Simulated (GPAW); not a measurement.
# PbI2: convergence and level of theory in optics

Aim: to see which settings the spectrum of PbI2 depends on, and what each costs.

Main program and level: GPAW 26.7.0; DFT, PBE, plane-wave PAW (GPAW data sets), scalar-relativistic, RPA, optical limit.

## Step 1: Starting point

The structure is trigonal, space group P-3m1 (No. 164). The conventional cell has a = 4.555 Å, b = 4.555 Å, c = 6.977 Å, α = 90.00°, β = 90.00°, γ = 120.00°. Nearest to Pb lie 6 I at 3.21 Å. I has 3 Pb at 3.21 Å nearest. Farther neighbours and most contacts between anions are not listed.

As a file:

```
Pb I
1.0
     4.55500    0.00000    0.00000
    -2.27750    3.94475    0.00000
     0.00000    0.00000    6.97700
Pb I
1 2
Direct
  0.00000 0.00000 0.00000
  0.66667 0.33333 0.73500
  0.33333 0.66667 0.26500
```

## Step 2: Ground state

First the ground state: is it a metal or has it a gap?

This step: DFT, PBE, plane-wave PAW (GPAW data sets), scalar-relativistic, ground state (GPAW 26.7.0).

File gs.py:

```python
from ase import Atoms
from ase.dft.bandgap import bandgap
from gpaw import GPAW, PW, FermiDirac

atoms = Atoms(['Pb', 'I', 'I'],
              cell=[[4.554999999978, 0.000000000000, 0.000000000000],
                    [-2.277499999989, 3.944745714219, 0.000000000000],
                    [0.000000000000, 0.000000000000, 6.977000000000]],
              scaled_positions=[[0.000000000000, 0.000000000000, 0.000000000000],
                                [0.666666666667, 0.333333333333, 0.735000000000],
                                [0.333333333333, 0.666666666667, 0.265000000000]],
              pbc=[True, True, True])
atoms.calc = GPAW(mode=PW(500), xc='PBE', kpts={'size': (6, 6, 4), 'gamma': True},
                  occupations=FermiDirac(0.05), maxiter=150, txt='gs.txt')
print('energy (eV)', atoms.get_potential_energy())
print('Fermi level (eV)', atoms.calc.get_fermi_level())
print('valence electrons', atoms.calc.get_number_of_electrons())
print('gap (eV)', bandgap(atoms.calc, output=None)[0])
print('direct gap (eV)', bandgap(atoms.calc, direct=True, output=None)[0])
atoms.calc.write('gs.gpw')
```

The run is started by

```bash
> OMP_NUM_THREADS=1 python gs.py
```

Numbers of over 12 decimals in the logs are rounded to 6 here.

What it wrote:

```text
__  _  _
 | _ |_)|_||  |
 |__||  | ||/\| - 26.7.0

Versions:
  Python: 3.12.14
  ASE:    3.29.0
  Numpy:  2.5.5
  Scipy:  1.18.1
  Libxc:  7.0.0

Input parameters:
  mode=PW(ecut=500.0),
  kpts=MonkhorstPack(size=(6, 6, 4), gamma=True),
  maxiter=150,
  occupations=Occupations(name='fermi-dirac', width=0.05, fixmagmom=False),
  xc=XC(name='PBE')

Diagonalizing LCAO Hamiltonian
Converting LCAO to pw mode

             I
[...]
|          6 |        -8.756 |     2.000 |
|          7 |        -4.128 |     2.000 |
[...]
|         15 |         6.051 |     0.000 |
|         16 |         6.051 |     0.000 |

Gap: 2.196 eV
Transition (v -> c):
  (s=0, k=2, n=13, [0.00, 0.00, 0.50]) -> (s=0, k=2, n=14, [0.00, 0.00, 0.50])
No difference between direct/indirect transitions

--- standard output ---
energy (eV) -8.740040
Fermi level (eV) 3.976965
valence electrons 28.0
gap (eV) 2.195659
direct gap (eV) 2.195659
[key lines of the parts left out:]
Converged in 9 steps
Free energy:      -8.740040
dipole moment: (-9.638103, -16.693684, -29.525815)  # |e|*Ang
```

The job ended after 17 s (1 thread of Arm Neoverse V2, shared host; peak memory 0.19 GiB).

This step gave:

* energy: -8.740 eV
* Fermi energy: 3.977 eV
* gap on the k-mesh: 2.196 eV
* direct gap on the mesh: 2.196 eV
* electrons: 28

There is a gap, 2.20 eV on this mesh (points off the mesh can give less), so no carriers' term is needed.

## Step 3: Bands for the response

The response needs many more empty bands than the density does.

This step: DFT, PBE, plane-wave PAW (GPAW data sets), scalar-relativistic, bands at fixed density (GPAW 26.7.0).

File nscf.py:

```python
from ase.dft.bandgap import bandgap
from gpaw import GPAW, FermiDirac

calc = GPAW('gs.gpw').fixed_density(kpts={'size': (8, 8, 5), 'gamma': True}, nbands=78, convergence={'bands': 72},
                                    occupations=FermiDirac(0.001), txt='nscf.txt')
print('gap (eV)', bandgap(calc, output=None)[0])
print('direct gap (eV)', bandgap(calc, direct=True, output=None)[0])
print('top band over the Fermi level (eV)', min(calc.get_eigenvalues(kpt=k)[71] for k in range(len(calc.get_ibz_k_points()))) - calc.get_fermi_level())
calc.write('full.gpw', mode='all')
```

The run is started by

```bash
> OMP_NUM_THREADS=1 python nscf.py
```

What it wrote:

```text
Diagonalizing LCAO Hamiltonian
Converting LCAO to pw mode
convergence criteria:
- Maximum integral of absolute [eigenst]ate change: 4e-08 eV^2 / valence electron
maximum number of iterations: 150

SCF iterations
|iter     |      energy | eigst |  dens |
|iter:   1||             | +3.85 |       |
|iter:   2||             | +2.60 |       |
|iter:   3||             | +1.70 |       |
[...]
|iter:  20||             | -6.78 |       |
|iter:  21||             | -7.14 |       |
|iter:  22||             | -7.41c|       |
SCF steps: 22
  __  _  _
 | _ |_)|_||  |
 |__||  | ||/\| - 26.7.0

Versions:
  Python: 3.12.14
  ASE:    3.29.0
  Numpy:  2.5.5
  Scipy:  1.18.1
  Libxc:  7.0.0

Input parameters:
  mode=PW(ecut=500.0),
  convergence={'bands': 72},
  gpts=array([24, 24, 36]),
  kpts=MonkhorstPack(size=(8, 8, 5), gamma=True),
  maxiter=150,
  nbands=78,
  occupations=Occupations(name='fermi-dirac', width=0.001, fixmagmom=False),
  parallel={},
  xc=XC(name='PBE')

--- standard output ---
gap (eV) 2.266499
direct gap (eV) 2.266499
top band over the Fermi level (eV) 29.242675
```

Elapsed: 4.8 min, on 1 thread; peak memory 0.36 GiB.

This step gave:

```
gap on the k-mesh      : 2.266 eV
direct gap on the mesh : 2.266 eV
```

## Step 4: Dielectric function, RPA

Transitions between filled and empty bands, summed over the zone, give the optical response, so mesh, band count and broadening shape it.

The induced potential is part of this response.

This step: DFT, PBE, plane-wave PAW (GPAW data sets), scalar-relativistic, RPA, optical limit (GPAW 26.7.0).

File df.py:

```python
from gpaw.response.df import DielectricFunction

df = DielectricFunction('full.gpw', frequencies={'type': 'nonlinear', 'domega0': 0.03, 'omega2': 8},
                        ecut=60,
                        eta=0.2,
                        nbands=72,
                        txt='df.txt')
for direction in ['x', 'z']:
    df.get_dielectric_function(xc='RPA', direction=direction, filename=f'df_{direction}.csv')
```

The run is started by

```bash
> OMP_NUM_THREADS=1 python df.py
```

What it wrote:

```text
Using integrator: PointIntegrator
NonLinearFrequencyDescriptor(from 0.000 to 49.084 eV, 463 points)
Nonperiodic BCs:  [False False False]
Using integrator: PointIntegrator
NonLinearFrequencyDescriptor(from 0.000 to 49.084 eV, 463 points)
Nonperiodic BCs:  [False False False]

Calculating chi0 body with:
    Ground state adapter containing:
    Number of spins: 1
    Number of kpoints: 320
    Number of irreducible kpoints: 40
    Number of completely occupied states: 14
    Number of partially occupied states: 14

    Linear response parametrization:
    q_c: [0.0, 0.0, 0.0]
[...]
Calculating chi0 optical extensions with:
    Ground state adapter containing:
    Number of spins: 1
    Number of kpoints: 320
    Number of irreducible kpoints: 40
    Number of completely occupied states: 14
    Number of partially occupied states: 14

    Linear response parametrization:
    Number of frequency points: 463
    Planewave cutoff: 60.0
    Number of bands: 72
    Number of planewaves: 135
    Broadening (eta): 0.2
Integrating chi0 head and wings.

Symmetries of q_c:
    Direct symmetries (Uq -> q): 12
    Indirect symmetries (TUq -> q): 0
In total 12 allowed symmetries.

40 groups of equivalent kpoints. 87.5% reduction.

Integral kind: spectral function wings
```

Elapsed: 30 s, on 1 thread; peak memory 0.65 GiB.

Read-outs, printed or worked out from the files:

| Quantity | Value |
| --- | --- |
| electronic dielectric constant ε∞, mean over x, y and z (by symmetry where fewer were run) | 5.693 |
| main peak of Im epsilon, first axis | 4.205 eV |

The Im ε has structure finer than the step of the table below, so its rows give means over 1 eV, whole bins alone (the curve runs from 0 to 21.9 eV). Peaks (eV: height): E ∥ x 4.2: 12.5; E ∥ z 4.2: 5.21, 6.5: 6.63, 8.0: 3.53.

Values under the direct gap are tails of Lorentzian lines. Im ε against photon energy; means over each step:

```
photon energy (eV)  E ∥ x   E ∥ z
                 1  0.132  0.0608
                 2  0.489   0.233
                 3   4.43    1.24
                 4   11.6    4.35
                 5   6.99    4.78
                 6   2.53    4.84
                 7   1.74    4.02
                 8   2.50    3.17
                 9   1.97    2.75
                10   1.64    2.19
                11   1.50    1.70
                12   1.55    1.53
                13  0.895    1.03
                14  0.590   0.607
                15  0.480   0.474
                16  0.573   0.505
                17  0.545   0.448
                18  0.478   0.442
                19  0.529   0.488
                20  0.599   0.514
                21  0.446   0.510
```

## Step 5: ALDA kernel

The adiabatic LDA kernel adds short-range exchange and correlation to the response; in crystals it binds no excitons.

This step: DFT, PBE, plane-wave PAW (GPAW data sets), scalar-relativistic, linear-response TDDFT with the ALDA kernel, optical limit (GPAW 26.7.0).

Edit df.py of step 4 so:

```diff
@@ -8,2 +8,2 @@
 for direction in ['x', 'z']:
-    df.get_dielectric_function(xc='RPA', direction=direction, filename=f'df_{direction}.csv')
+    df.get_dielectric_function(xc='ALDA', direction=direction, filename=f'df_{direction}.csv')
```

The run is started by

```bash
> OMP_NUM_THREADS=1 python df.py
```

What it wrote:

```text
Using integrator: PointIntegrator
NonLinearFrequencyDescriptor(from 0.000 to 49.084 eV, 463 points)
Nonperiodic BCs:  [False False False]
Using integrator: PointIntegrator
NonLinearFrequencyDescriptor(from 0.000 to 49.084 eV, 463 points)
Nonperiodic BCs:  [False False False]

Calculating chi0 body with:
    Ground state adapter containing:
    Number of spins: 1
    Number of kpoints: 320
    Number of irreducible kpoints: 40
    Number of completely occupied states: 14
    Number of partially occupied states: 14

    Linear response parametrization:
    q_c: [0.0, 0.0, 0.0]
[...]
Calculating chi0 optical extensions with:
    Ground state adapter containing:
    Number of spins: 1
    Number of kpoints: 320
    Number of irreducible kpoints: 40
    Number of completely occupied states: 14
    Number of partially occupied states: 14

    Linear response parametrization:
    Number of frequency points: 463
    Planewave cutoff: 60.0
    Number of bands: 72
    Number of planewaves: 135
    Broadening (eta): 0.2
Integrating chi0 head and wings.

Symmetries of q_c:
    Direct symmetries (Uq -> q): 12
    Indirect symmetries (TUq -> q): 0
In total 12 allowed symmetries.

40 groups of equivalent kpoints. 87.5% reduction.

Integral kind: spectral function wings
```

It took 43 s on 1 thread; peak memory 1.7 GiB.

Numbers from this step:

| Quantity | Value |
| --- | --- |
| electronic dielectric constant ε∞, mean over x, y and z (by symmetry where fewer were run) | 6.070 |
| main peak of Im epsilon, first axis | 4.094 eV |

The runs together, line E ∥ x. Table of Im ε, E ∥ x by photon energy; read off at these points:

```
photon energy (eV)  base run  ALDA kernel
               0.0         0            0
               1.0     0.127        0.142
               2.0     0.431        0.489
               3.0      3.44         4.07
               4.0      12.0         13.7
               4.2      12.5         13.7
               5.0      6.48         5.89
               6.0      2.58         2.35
               7.0      1.58         1.85
               7.8      2.80         3.30
               8.0      2.61         2.97
               9.0      2.07         2.30
              10.0      1.62         1.78
              11.0      1.48         1.64
              12.0      1.73         1.67
              13.0     0.868        0.814
              14.0     0.571        0.561
              15.0     0.476        0.485
              16.0     0.585        0.644
              17.0     0.554        0.527
              18.0     0.482        0.447
              19.0     0.533        0.480
              20.0     0.601        0.600
              21.0     0.429        0.360
```

ε∞ goes from 5.69 to 6.07 and the main peak goes from 4.20 to 4.09 eV, at about the same cost with the bands' step included (this step alone took 43 s, against 30 s).

The Im ε, E ∥ x (base run) has its highest peak at 4.20 eV. 

## Step 6: Results

| Property | Result |
| --- | --- |
| electronic dielectric constant ε∞, mean over x, y and z (by symmetry where fewer were run) (RPA) | 5.69 |
| main peak of Im epsilon, first axis | 4.20 eV |

What this shows: ε∞ moves in “ALDA kernel” (+7 %). On the mesh the gap is 2.27 eV and the least direct gap 2.27 eV. In the base spectrum excitons and phonon-assisted transitions are missing; PBE gaps are as a rule too small, which pulls the onset down and ε∞ up, while the missing spin-orbit coupling works the other way with such heavy atoms. Spin-orbit coupling is left out although heavy atoms are present. The sum runs over mesh points, so small or evenly spaced maxima can still be ripples of the mesh. The mesh misses the corner K of the hexagonal zone, so gaps read from it can be too wide where band edges lie there.

[Machine, clock and banner lines and Python warnings are left out of the logs.]

[Logs are printed without paths, hosts, clocks, repeated set-up lines and the standing remarks that a program may print on its own settings, such as how far it seeks lower states.]

[Hosts, paths, dates, database ids (printed as entryN), source tags and the programs' standing remarks are cut or masked in the printed files.]
